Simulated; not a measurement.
# LiLaO2 (P2_1/c): V_La, q = −1

Wanted: the geometry of V_La at charge −1 in LiLaO2 (P2_1/c), and the states that it brings. We take a cell of 64 host atoms with 1 La taken out.

Program: an electronic-structure code. Level of theory: plane-wave PAW DFT, PBEsol and r2SCAN; relaxation and single points of a defect supercell at fixed charge in a uniform background. Results are calculated unless marked as measured.

**1. The structure**

The cell holds 63 atoms: 16 Li, 15 La and 32 O. Its edges and angles: a = 10.981 Å, b = 9.563 Å, c = 10.981 Å, α = 111.2°, β = 111.8°, γ = 111.1°. It derives from LiLaO2 (space group P2_1/c). Nearest the centre at fractional (0.313, 0.498, 0.614): O60 at 2.41 Å, O48 at 2.45 Å, O45 at 2.46 Å, O33 at 2.48 Å, O56 at 2.50 Å, O39 at 2.53 Å, O40 at 2.54 Å, Li7 at 2.75 Å. The cell carries charge −1.

The host's dielectric constants go in as inputs: (4.50, 4.58, 4.51) for the electrons alone, principal values (19.87, 20.07, 24.42) with the ions, from a response run on this crystal (DFPT, PBEsol) at that run's own cell.

The cell's shortest repeat is 9.6 Å.

**2. Geometry, PBEsol**

Each atom starts 0.05 Å or so off its site in a random direction. Forces are taken at one point at (¼, ¼, ¼). The cell holds 1 electron more than the neutral one, with a uniform background that keeps it neutral on the whole.

A first try with fixed occupations did not converge (80 cycles in all, 43 s). This run has a Fermi–Dirac width of 0.01 eV.

Input file qm1.relax_smeared/input.yaml:

```yaml
crystal:
  lattice:
    - [-7.10172383, 6.15869257, 5.67639954]
    - [4.55785073, -6.15869257, 5.72242795]
    - [7.10172383, 6.15869257, -5.67639954]
  atoms:
    - { symbol: Li, position: [0.33570452, 0.3238903, 0.34722589] }
    - { symbol: Li, position: [0.33570452, 0.8238903, 0.84722589] }
    - { symbol: Li, position: [0.83570452, 0.3238903, 0.84722589] }
    - { symbol: Li, position: [0.83570452, 0.8238903, 0.34722589] }
    - { symbol: Li, position: [0.02333559, 0.4261097, 0.26181421] }
    - { symbol: Li, position: [0.02333559, 0.9261097, 0.76181421] }
    - { symbol: Li, position: [0.52333559, 0.4261097, 0.76181421] }
    - { symbol: Li, position: [0.52333559, 0.9261097, 0.26181421] }
    - { symbol: Li, position: [0.16429548, 0.1761097, 0.65277411] }
    - { symbol: Li, position: [0.16429548, 0.6761097, 0.15277411] }
    - { symbol: Li, position: [0.66429548, 0.1761097, 0.15277411] }
    - { symbol: Li, position: [0.66429548, 0.6761097, 0.65277411] }
    - { symbol: Li, position: [0.47666441, 0.0738903, 0.73818579] }
    - { symbol: Li, position: [0.47666441, 0.5738903, 0.23818579] }
    - { symbol: Li, position: [0.97666441, 0.0738903, 0.23818579] }
    - { symbol: Li, position: [0.97666441, 0.5738903, 0.73818579] }
    - { symbol: La, position: [0.31346854, 0.49787746, 0.61403179] }
    - { symbol: La, position: [0.31346854, 0.99787746, 0.11403179] }
    - { symbol: La, position: [0.81346854, 0.49787746, 0.11403179] }
    - { symbol: La, position: [0.81346854, 0.99787746, 0.61403179] }
    - { symbol: La, position: [0.11615433, 0.25212254, 0.06559107] }
    - { symbol: La, position: [0.11615433, 0.75212254, 0.56559107] }
    - { symbol: La, position: [0.61615433, 0.25212254, 0.56559107] }
    - { symbol: La, position: [0.61615433, 0.75212254, 0.06559107] }
    - { symbol: La, position: [0.18653146, 0.00212254, 0.38596821] }
    - { symbol: La, position: [0.18653146, 0.50212254, 0.88596821] }
    - { symbol: La, position: [0.68653146, 0.00212254, 0.88596821] }
    - { symbol: La, position: [0.68653146, 0.50212254, 0.38596821] }
    - { symbol: La, position: [0.38384567, 0.24787746, 0.93440893] }
    - { symbol: La, position: [0.38384567, 0.74787746, 0.43440893] }
    - { symbol: La, position: [0.88384567, 0.24787746, 0.43440893] }
    - { symbol: La, position: [0.88384567, 0.74787746, 0.93440893] }
    - { symbol: O, position: [0.12729314, 0.05250471, 0.16469353] }
    - { symbol: O, position: [0.12729314, 0.55250471, 0.66469353] }
    - { symbol: O, position: [0.62729314, 0.05250471, 0.66469353] }
    - { symbol: O, position: [0.62729314, 0.55250471, 0.16469353] }
    - { symbol: O, position: [0.11218881, 0.19749529, 0.82478842] }
    - { symbol: O, position: [0.11218881, 0.69749529, 0.32478842] }
    - { symbol: O, position: [0.61218881, 0.19749529, 0.32478842] }
    - { symbol: O, position: [0.61218881, 0.69749529, 0.82478842] }
    - { symbol: O, position: [0.37270686, 0.44749529, 0.83530647] }
    - { symbol: O, position: [0.37270686, 0.94749529, 0.33530647] }
    - { symbol: O, position: [0.87270686, 0.44749529, 0.33530647] }
    - { symbol: O, position: [0.87270686, 0.94749529, 0.83530647] }
    - { symbol: O, position: [0.38781119, 0.30250471, 0.17521158] }
    - { symbol: O, position: [0.38781119, 0.80250471, 0.67521158] }
    - { symbol: O, position: [0.88781119, 0.30250471, 0.67521158] }
    - { symbol: O, position: [0.88781119, 0.80250471, 0.17521158] }
    - { symbol: O, position: [0.08328271, 0.18499896, 0.47130777] }
    - { symbol: O, position: [0.08328271, 0.68499896, 0.97130777] }
    - { symbol: O, position: [0.58328271, 0.18499896, 0.97130777] }
    - { symbol: O, position: [0.58328271, 0.68499896, 0.47130777] }
    - { symbol: O, position: [0.28630881, 0.06500104, 0.64828375] }
    - { symbol: O, position: [0.28630881, 0.56500104, 0.14828375] }
    - { symbol: O, position: [0.78630881, 0.06500104, 0.14828375] }
    - { symbol: O, position: [0.78630881, 0.56500104, 0.64828375] }
    - { symbol: O, position: [0.41671729, 0.31500104, 0.52869223] }
    - { symbol: O, position: [0.41671729, 0.81500104, 0.02869223] }
    - { symbol: O, position: [0.91671729, 0.31500104, 0.02869223] }
    - { symbol: O, position: [0.91671729, 0.81500104, 0.52869223] }
    - { symbol: O, position: [0.21369119, 0.43499896, 0.35171625] }
    - { symbol: O, position: [0.21369119, 0.93499896, 0.85171625] }
    - { symbol: O, position: [0.71369119, 0.43499896, 0.85171625] }
    - { symbol: O, position: [0.71369119, 0.93499896, 0.35171625] }
  supercell: [1, 1, 1]
  defects: [{ vacancy: 16 }]
total_charge: -1
basis:
  ecutwfc: 420
  xc_grid: 2
hamiltonian:
  xc: pbesol
kpoints:
  mp_grid: { grid: [1, 1, 1], shift: [0.25, 0.25, 0.25] }
scf:
  occupations: { method: fermi_dirac, width: 0.01 }
  max_iter: 80
output:
  forces: true
  charged_corrections:
    epsilon: [4.5, 4.58, 4.51]
    static_epsilon: [[20.94, 0.0, 1.74], [0.0, 19.87, 0.0], [1.74, 0.0, 23.55]]
relax:
  f_tol: 0.02
  max_steps: 80
  random_displacement: { amplitude: 0.05, seed: 2572 }
checkpoint:
  write: "../qm1.relax_smeared.run"
  compress: false
  write_wavefunctions: true
  write_every: 100000
```

Launch:

```bash
> dft run input.yaml --threads 4 --pin off --max-ram 14131MiB --backend cpu --events-out ev --progress --plain --runs-dir out
```

Numbers of over 12 decimals in the logs are rounded to 6 here.

The program printed:

```text
[... repeated set-up lines and file paths are left out, and long positions are rounded to six places ...]
Engine: dft, aarch64-unknown-linux-gnu
Pseudopotentials: kind: paw
Pseudopotential: Li, paw, valence charge 3, recommended cutoff 420 eV (normal), Li.paw
Pseudopotential: La, paw, valence charge 11, recommended cutoff 420 eV (normal), La.paw
Pseudopotential: O, paw, valence charge 6, recommended cutoff 420 eV (normal), O.paw
Functional definition: PBEsol
  exchange = pbesol_x
  correlation = pbesol_c
Crystal: 63 atoms, lattice volume = 819.245 Å³
Basis set: ecut = 420 eV, 16015 PW (Γ), exchange–correlation on 150×128×150 points (8 copies of the dense FFT grid, shifted against one another)
Bands: 266, of which v1, the nominal top of the filled ones, is band 203 counted from 1 (202 counted from 0)
Symmetry: 1 space group operations
k-points: 1
Non-local potential: Li, projectors of the file, l = 0: 3, l = 1: 2, l = 2: 1
Non-local potential: La, projectors of the file, l = 0: 3, l = 1: 2, l = 2: 2, l = 3: 3
Non-local potential: O, projectors of the file, l = 0: 2, l = 1: 2, l = 2: 1
PAW form: soft (Blöchl's): semilocal exchange-correlation on the pseudo side does not see the compensation charge
PAW frozen core: La, regenerated for the run's functional, and the local potential with it (the file was generated under x = pbe(κ = 0.804, μ = 0.219515), c = pbe(β = 0.066725))
PAW frozen core: O, regenerated for the run's functional, and the local potential with it (the file was generated under x = pbe(κ = 0.804, μ = 0.219515), c = pbe(β = 0.066725))
PAW one-centre angular grid: Li, 110 points (default); XC on 64 Gauss nodes
PAW one-centre angular grid: La, 590 points (default); XC on 64 Gauss nodes
PAW one-centre angular grid: O, 110 points (default); XC on 64 Gauss nodes
Initial density: superposition of atomic densities (neutral atoms scaled as one to the charged cell's electrons: chi_scale 0, normalization atom), corrected by the library's trained network
Initial wavefunctions: pseudopotential atomic-orbital guess
Functional: x = pbesol(κ = 0.804, μ = 0.123457), c = pbesol(β = 0.046)
SCF iter   1: F=—  HF=-113693.682810 eV  |F-HF|=—  |Δ(HF+E_count)|=         —  Δρ=2.62e-2  dr2=6.66e0  ethr=1.77e-3  ⟨swp⟩=7.0  Hψ=916  notcnv=0  defer=51
preconditioner: auto → LDOS  [insulator: Δε(μ)=0.035 eV  Ē_g=11.866 eV  σ=0.010 eV  W_gap=0.71  n_scr=190 (ndim 8)  ℏωp=24.1 eV  f_vac=0.013  D(μ)=50.12/eV (n_scr^D=492)  ε∞_Penn≈5.1  β→1.0]
SCF iter   2: F=—  HF=-113693.718278 eV  |F-HF|=—  |Δ(HF+E_count)|=   3.55e-2  Δρ=2.73e-2  dr2=5.05e0  ethr=1.64e-3  ⟨swp⟩=3.0  Hψ=487  notcnv=0  defer=58
SCF iter   3: F=—  HF=-113692.920398 eV  |F-HF|=—  |Δ(HF+E_count)|=   7.98e-1  Δρ=1.20e-2  dr2=1.37e0  ethr=1.24e-3  ⟨swp⟩=3.0  Hψ=312  notcnv=0  defer=58
SCF iter   4: F=—  HF=-113692.894071 eV  |F-HF|=—  |Δ(HF+E_count)|=   2.63e-2  Δρ=1.02e-2  dr2=1.16e0  ethr=3.38e-4  ⟨swp⟩=3.0  Hψ=215  notcnv=0  defer=58
SCF iter   5: F=—  HF=-113692.845120 eV  |F-HF|=—  |Δ(HF+E_count)|=   4.90e-2  Δρ=6.38e-3  dr2=4.65e-1  ethr=2.86e-4  ⟨swp⟩=3.0  Hψ=214  notcnv=0  defer=58
SCF iter   6: F=—  HF=-113692.829610 eV  |F-HF|=—  |Δ(HF+E_count)|=   1.55e-2  Δρ=6.63e-3  dr2=3.74e-1  ethr=1.15e-4  ⟨swp⟩=2.0  Hψ=317  notcnv=0  defer=58
SCF iter   7: F=—  HF=-113692.817943 eV  |F-HF|=—  |Δ(HF+E_count)|=   1.17e-2  Δρ=2.93e-3  dr2=9.24e-2  ethr=9.20e-5  ⟨swp⟩=2.0  Hψ=212  notcnv=0  defer=58
SCF iter   8: F=—  HF=-113692.813100 eV  |F-HF|=—  |Δ(HF+E_count)|=   4.84e-3  Δρ=2.50e-3  dr2=5.00e-2  ethr=2.28e-5  ⟨swp⟩=3.0  Hψ=218  notcnv=0  defer=58
SCF iter   9: F=—  HF=-113692.811594 eV  |F-HF|=—  |Δ(HF+E_count)|=   1.51e-3  Δρ=1.60e-3  dr2=2.30e-2  ethr=1.23e-5  ⟨swp⟩=3.0  Hψ=215  notcnv=0  defer=58
SCF iter  10: F=—  HF=-113692.811441 eV  |F-HF|=—  |Δ(HF+E_count)|=   1.53e-4  Δρ=1.22e-3  dr2=1.32e-2  ethr=5.67e-6  ⟨swp⟩=2.0  Hψ=212  notcnv=0  defer=58
SCF iter  11: F=—  HF=-113692.811391 eV  |F-HF|=—  |Δ(HF+E_count)|=   4.99e-5  Δρ=1.16e-3  dr2=1.32e-2  ethr=3.26e-6  ⟨swp⟩=1.0  Hψ=208  notcnv=0  defer=58
SCF iter  12: F=—  HF=-113692.811279 eV  |F-HF|=—  |Δ(HF+E_count)|=   1.12e-4  Δρ=7.65e-4  dr2=6.34e-3  ethr=3.26e-6  ⟨swp⟩=1.0  Hψ=208  notcnv=0  defer=58
SCF iter  13: F=—  HF=-113692.811321 eV  |F-HF|=—  |Δ(HF+E_count)|=   4.18e-5  Δρ=4.78e-4  dr2=2.72e-3  ethr=1.56e-6  ⟨swp⟩=1.0  Hψ=266  notcnv=0  defer=58
SCF iter  14: F=—  HF=-113692.811246 eV  |F-HF|=—  |Δ(HF+E_count)|=   7.53e-5  Δρ=2.70e-4  dr2=1.02e-3  ethr=6.70e-7  ⟨swp⟩=1.0  Hψ=208  notcnv=0  defer=58
SCF iter  15: F=—  HF=-113692.811205 eV  |F-HF|=—  |Δ(HF+E_count)|=   4.01e-5  Δρ=1.97e-4  dr2=5.39e-4  ethr=2.52e-7  ⟨swp⟩=1.0  Hψ=208  notcnv=0  defer=58
SCF iter  16: F=—  HF=-113692.811176 eV  |F-HF|=—  |Δ(HF+E_count)|=   2.96e-5  Δρ=2.04e-4  dr2=3.72e-4  ethr=1.33e-7  ⟨swp⟩=2.0  Hψ=213  notcnv=0  defer=58
SCF iter  17: F=—  HF=-113692.811166 eV  |F-HF|=—  |Δ(HF+E_count)|=   9.71e-6  Δρ=1.04e-4  dr2=1.22e-4  ethr=9.17e-8  ⟨swp⟩=1.0  Hψ=208  notcnv=0  defer=58
SCF iter  18: F=—  HF=-113692.811161 eV  |F-HF|=—  |Δ(HF+E_count)|=   5.03e-6  Δρ=6.84e-5  dr2=5.50e-5  ethr=3.02e-8  ⟨swp⟩=2.0  Hψ=209  notcnv=0  defer=58
SCF iter  19: F=—  HF=-113692.811162 eV  |F-HF|=—  |Δ(HF+E_count)|=   9.40e-7  Δρ=5.39e-5  dr2=2.82e-5  ethr=1.35e-8  ⟨swp⟩=1.0  Hψ=208  notcnv=0  defer=58
SCF iter  20: F=-113692.811157 eV  HF=-113692.811162 eV  |F-HF|=4.89e-6  |Δ(HF+E_count)|=   8.50e-8  Δρ=2.59e-5  dr2=7.03e-6  ethr=2.46e-9  ⟨swp⟩=3.0  Hψ=693  notcnv=0
SCF 1 converged in 20 iterations: F = -113692.811157 eV  dr2 = 7.03e-6
  greatest PAW one-centre occupation: 1.000 electrons in one spin orbital (limit 2), on the Li atom at site 15 (counted from 0), in its partial waves of l = 0
relax step   1: F+E_penalty+E_count = -113692.81115731 eV  Δ(F+E_penalty+E_count) = +0.000e0 eV  max|allowed force component| = 1.554e0 eV/Å  Δτ_max = 0.0000 Å  (20 SCF iters, dr2 threshold 1.00e-5 eV, accepted)
[... the SCF cycles and remarks between the steps are left out from here to the last step ...]
relax step   2: F+E_penalty+E_count = -113694.86715598 eV  Δ(F+E_penalty+E_count) = -2.056e0 eV  max|allowed force component| = 8.475e-1 eV/Å  Δτ_max = 0.1933 Å  (18 SCF iters, dr2 threshold 1.00e-4 eV, accepted)
relax step   3: F+E_penalty+E_count = -113695.52554713 eV  Δ(F+E_penalty+E_count) = -6.584e-1 eV  max|allowed force component| = 4.018e-1 eV/Å  Δτ_max = 0.2000 Å  (12 SCF iters, dr2 threshold 4.49e-5 eV, accepted)
[...]
relax step   9: F+E_penalty+E_count = -113695.92231358 eV  Δ(F+E_penalty+E_count) = -1.220e-2 eV  max|allowed force component| = 8.458e-2 eV/Å  Δτ_max = 0.1950 Å  (13 SCF iters, dr2 threshold 4.67e-7 eV, accepted)
relax step  10: F+E_penalty+E_count = -113695.92645616 eV  Δ(F+E_penalty+E_count) = -4.143e-3 eV  max|allowed force component| = 7.036e-2 eV/Å  Δτ_max = 0.1105 Å  (10 SCF iters, dr2 threshold 5.83e-6 eV, accepted)
relax step  11: F+E_penalty+E_count = -113695.94263887 eV  Δ(F+E_penalty+E_count) = -1.618e-2 eV  max|allowed force component| = 5.260e-2 eV/Å  Δτ_max = 0.2000 Å  (11 SCF iters, dr2 threshold 3.43e-6 eV, accepted)
relax step  12: F+E_penalty+E_count = -113695.94116539 eV  Δ(F+E_penalty+E_count) = +1.473e-3 eV  max|allowed force component| = 8.207e-2 eV/Å  Δτ_max = 0.1981 Å  (11 SCF iters, dr2 threshold 1.55e-6 eV, rejected (line search))
relax step  13: F+E_penalty+E_count = -113695.95057116 eV  Δ(F+E_penalty+E_count) = -7.932e-3 eV  max|allowed force component| = 4.137e-2 eV/Å  Δτ_max = 0.0991 Å  (13 SCF iters, accepted)
relax step  14: F+E_penalty+E_count = -113695.95032630 eV  Δ(F+E_penalty+E_count) = +2.449e-4 eV  max|allowed force component| = 3.987e-2 eV/Å  Δτ_max = 0.1000 Å  (11 SCF iters, dr2 threshold 9.56e-7 eV, rejected (line search))
SCF iter   1: F=—  HF=-113695.957101 eV  |F-HF|=—  |Δ(HF+E_count)|=         —  Δρ=2.80e-3  dr2=1.01e-1  ethr=1.28e-4  ⟨swp⟩=5.0  Hψ=732  notcnv=0  defer=54
SCF iter   2: F=—  HF=-113695.953688 eV  |F-HF|=—  |Δ(HF+E_count)|=   3.41e-3  Δρ=1.23e-3  dr2=1.34e-2  ethr=2.49e-5  ⟨swp⟩=2.0  Hψ=502  notcnv=0  defer=55
SCF iter   3: F=—  HF=-113695.953251 eV  |F-HF|=—  |Δ(HF+E_count)|=   4.37e-4  Δρ=9.21e-4  dr2=1.10e-2  ethr=3.29e-6  ⟨swp⟩=2.0  Hψ=218  notcnv=0  defer=55
SCF iter   4: F=—  HF=-113695.952791 eV  |F-HF|=—  |Δ(HF+E_count)|=   4.60e-4  Δρ=5.29e-4  dr2=3.89e-3  ethr=2.70e-6  ⟨swp⟩=1.0  Hψ=211  notcnv=0  defer=55
SCF iter   5: F=—  HF=-113695.952536 eV  |F-HF|=—  |Δ(HF+E_count)|=   2.56e-4  Δρ=2.83e-4  dr2=1.03e-3  ethr=9.58e-7  ⟨swp⟩=1.0  Hψ=211  notcnv=0  defer=55
SCF iter   6: F=—  HF=-113695.952463 eV  |F-HF|=—  |Δ(HF+E_count)|=   7.31e-5  Δρ=1.26e-4  dr2=2.08e-4  ethr=2.53e-7  ⟨swp⟩=2.0  Hψ=213  notcnv=0  defer=55
SCF iter   7: F=—  HF=-113695.952440 eV  |F-HF|=—  |Δ(HF+E_count)|=   2.26e-5  Δρ=6.98e-5  dr2=6.74e-5  ethr=5.12e-8  ⟨swp⟩=2.0  Hψ=212  notcnv=0  defer=55
SCF iter   8: F=—  HF=-113695.952541 eV  |F-HF|=—  |Δ(HF+E_count)|=   1.01e-4  Δρ=4.64e-5  dr2=2.94e-5  ethr=1.66e-8  ⟨swp⟩=1.0  Hψ=211  notcnv=0  defer=55
SCF iter   9: F=—  HF=-113695.952537 eV  |F-HF|=—  |Δ(HF+E_count)|=   3.62e-6  Δρ=2.16e-5  dr2=5.95e-6  ethr=7.25e-9  ⟨swp⟩=3.0  Hψ=370  notcnv=0  defer=55
SCF iter  10: F=—  HF=-113695.952537 eV  |F-HF|=—  |Δ(HF+E_count)|=   5.88e-7  Δρ=1.34e-5  dr2=2.27e-6  ethr=1.46e-9  ⟨swp⟩=3.0  Hψ=353  notcnv=0  defer=55
SCF iter  11: F=—  HF=-113695.952536 eV  |F-HF|=—  |Δ(HF+E_count)|=   1.92e-7  Δρ=8.81e-6  dr2=1.05e-6  ethr=5.59e-10  ⟨swp⟩=2.0  Hψ=351  notcnv=0  defer=55
SCF iter  12: F=—  HF=-113695.952536 eV  |F-HF|=—  |Δ(HF+E_count)|=   9.88e-8  Δρ=5.06e-6  dr2=3.53e-7  ethr=2.57e-10  ⟨swp⟩=1.0  Hψ=211  notcnv=0  defer=55
SCF iter  13: F=—  HF=-113695.952536 eV  |F-HF|=—  |Δ(HF+E_count)|=   3.03e-8  Δρ=3.33e-6  dr2=1.44e-7  ethr=8.68e-11  ⟨swp⟩=1.0  Hψ=211  notcnv=0  defer=55
SCF iter  14: F=-113695.952536 eV  HF=-113695.952536 eV  |F-HF|=5.93e-8  |Δ(HF+E_count)|=   1.28e-8  Δρ=2.19e-6  dr2=6.49e-8  ethr=2.46e-11  ⟨swp⟩=3.0  Hψ=661  notcnv=0
SCF 15 converged in 14 iterations: F = -113695.952536 eV  dr2 = 6.49e-8
relax step  15: F+E_penalty+E_count = -113695.95253614 eV  Δ(F+E_penalty+E_count) = -1.965e-3 eV  max|allowed force component| = 1.291e-2 eV/Å  Δτ_max = 0.0465 Å  (14 SCF iters, accepted)
NSCF: frozen V_eff on 1 k-points
the band table was solved once a step of the walk had ended and its energy, with any forces and stress, was formed, with the checks that follow a solve (1291 applications of the Hamiltonian). They found nothing against the state; [...]
SCF converged after 14 iterations
Free energy (F): -113695.952536 eV
Harris-Foulkes:  -113695.952536 eV  (|F-HF|=5.93e-8)
Internal energy: -113695.931768 eV  (E = F + TS)
E sigma→0 (E₀):  -113695.942152 eV
Entropy (-TS):   -0.020768 eV (-0.330 meV/atom)
Fermi energy:    7.905729 eV
--- Per-component energies (eV) ---
  E_band       = -1469.121224
  E_kinetic    = 8883.383785
  E_local      = -16929.181058  (includes V_loc(G=0)·N_el)
  E_nonlocal   = 2491.620348
  E_hartree    = 5940.989056
  E_xc         = -4623.972851
  E_vxc        = -5483.084318  (∫ρ·V_xc dr)
  E_paw        = -85127.101810  (= ΣΔE_a)
  E_vpaw       = -2313.916543  (= ΣTr[D̂ρ^β])
  E_aug_tail   = 0.077349  (compensation charges beyond the density's cutoff)
  E_ewald      = -24335.418441
  E_core_change = 3.671855  (= ΣΔE_core)
  E_smearing   = -0.020768  (= −TS)
  E_closure    = 0.000000  (closes the sum)
  E_deformation_potential = -19.775397  (in the stress; not in F)
  Σ components = -113695.952536   (vs F -113695.952536, Δ=0.00e0)
--- Forces (eV/Å), atoms counted from 1 ---
  atom   1  Li     0.00181628     0.00789940    -0.00490457
  atom   2  Li     0.00174547    -0.00092100    -0.00086723
  [... 4 atoms left out ...]
  atom   7  Li    -0.00429656    -0.00038461    -0.00589281
  [... 25 atoms left out ...]
  atom  33  O      0.00316082    -0.00714040     0.00274095
  [... 5 atoms left out ...]
  atom  39  O      0.00139288    -0.00148316     0.00337422
  atom  40  O      0.00571435     0.00565126     0.00481381
  [... 4 atoms left out ...]
  atom  45  O     -0.00912630    -0.00196811     0.00045101
  [... 2 atoms left out ...]
  atom  48  O      0.00332536    -0.00812282     0.00013416
  [... 7 atoms left out ...]
  atom  56  O     -0.00618060     0.00441767     0.00665356
  [... 3 atoms left out ...]
  atom  60  O      0.00824995    -0.00410899     0.00587636
  [... 3 atoms left out ...]
  max |Σ_I F_I| component: 5.83e-5 eV/Å
--- Charged-cell corrections in eV (Makov–Payne, q = -1.000 e, ε = [[20.940, 0.000, 1.740], [0.000, 19.870, 0.000], [1.740, 0.000, 23.550]]) ---
  F (periodic)     = -113695.952536  (uncorrected; the corrections below are reported, never added to it)
  E_corr1          = +0.103348  (monopole, q²α_M/2ε̄L, of the cell on which ε is isotropic)
  F Makov-Payne    = -113695.849188  (F + E_corr1; no measured alignment; for a localised charge, not one spread in a band: unchecked)
  no potential alignment in this run, which stands beside a crystal: run the host's input off dft write-host-input, and read the two finished runs by dft place-levels (neither reads a slab, a wire or a sheet, whose cell leaves a vacuum)
--- Band table (eV) ---
  k-point 0: bands = ["-34.7589", "-34.7249", "-34.5938", "-34.5827", [... 258 left out ...] "13.4292", "13.4359", "13.4492", "13.4517"]
--- Relaxed structure (15 steps of the walk, 13 accepted, 0 SCFs on fresh bases) ---
  F+E_penalty+E_count = -113695.95253614 eV   max|allowed force component| = 1.291e-2 eV/Å
  atoms:
    - { symbol: Li, position: [0.308429, 0.324286, 0.361226] }
    - { symbol: Li, position: [0.334453, 0.803470, 0.834449] }
    [... 4 atoms left out ...]
    - { symbol: Li, position: [0.445299, 0.457841, 0.714222] }
    [... 25 atoms left out ...]
    - { symbol: O, position: [0.109053, 0.564558, 0.672009] }
    [... 5 atoms left out ...]
    - { symbol: O, position: [0.628587, 0.708335, 0.838117] }
    - { symbol: O, position: [0.377536, 0.452269, 0.852196] }
    [... 4 atoms left out ...]
    - { symbol: O, position: [0.387116, 0.823202, 0.679390] }
    [... 2 atoms left out ...]
    - { symbol: O, position: [0.051904, 0.135655, 0.458640] }
    [... 7 atoms left out ...]
    - { symbol: O, position: [0.428792, 0.320287, 0.524833] }
    [... 3 atoms left out ...]
    - { symbol: O, position: [0.193263, 0.425628, 0.325693] }
    [... 3 atoms left out ...]
```

Wall time 3.5 min (4 threads of Arm Neoverse V1, shared host); peak memory 1.6 GiB.

(Part 1 of 2 ends here.)

[Logs are printed without paths, hosts, clocks, repeated set-up lines and the standing remarks that a program may print on its own settings, such as how far it seeks lower states.]

[Hosts, paths, dates, database ids (printed as entryN), source tags and the programs' standing remarks are cut or masked in the printed files.]

[A defect's name tells the site on which it was built; relaxed atoms can leave that site.]

[For some hosts the program warned that the k-mesh of the response run may be too coarse for force constants and the static dielectric constant; such warnings are not shown here.]
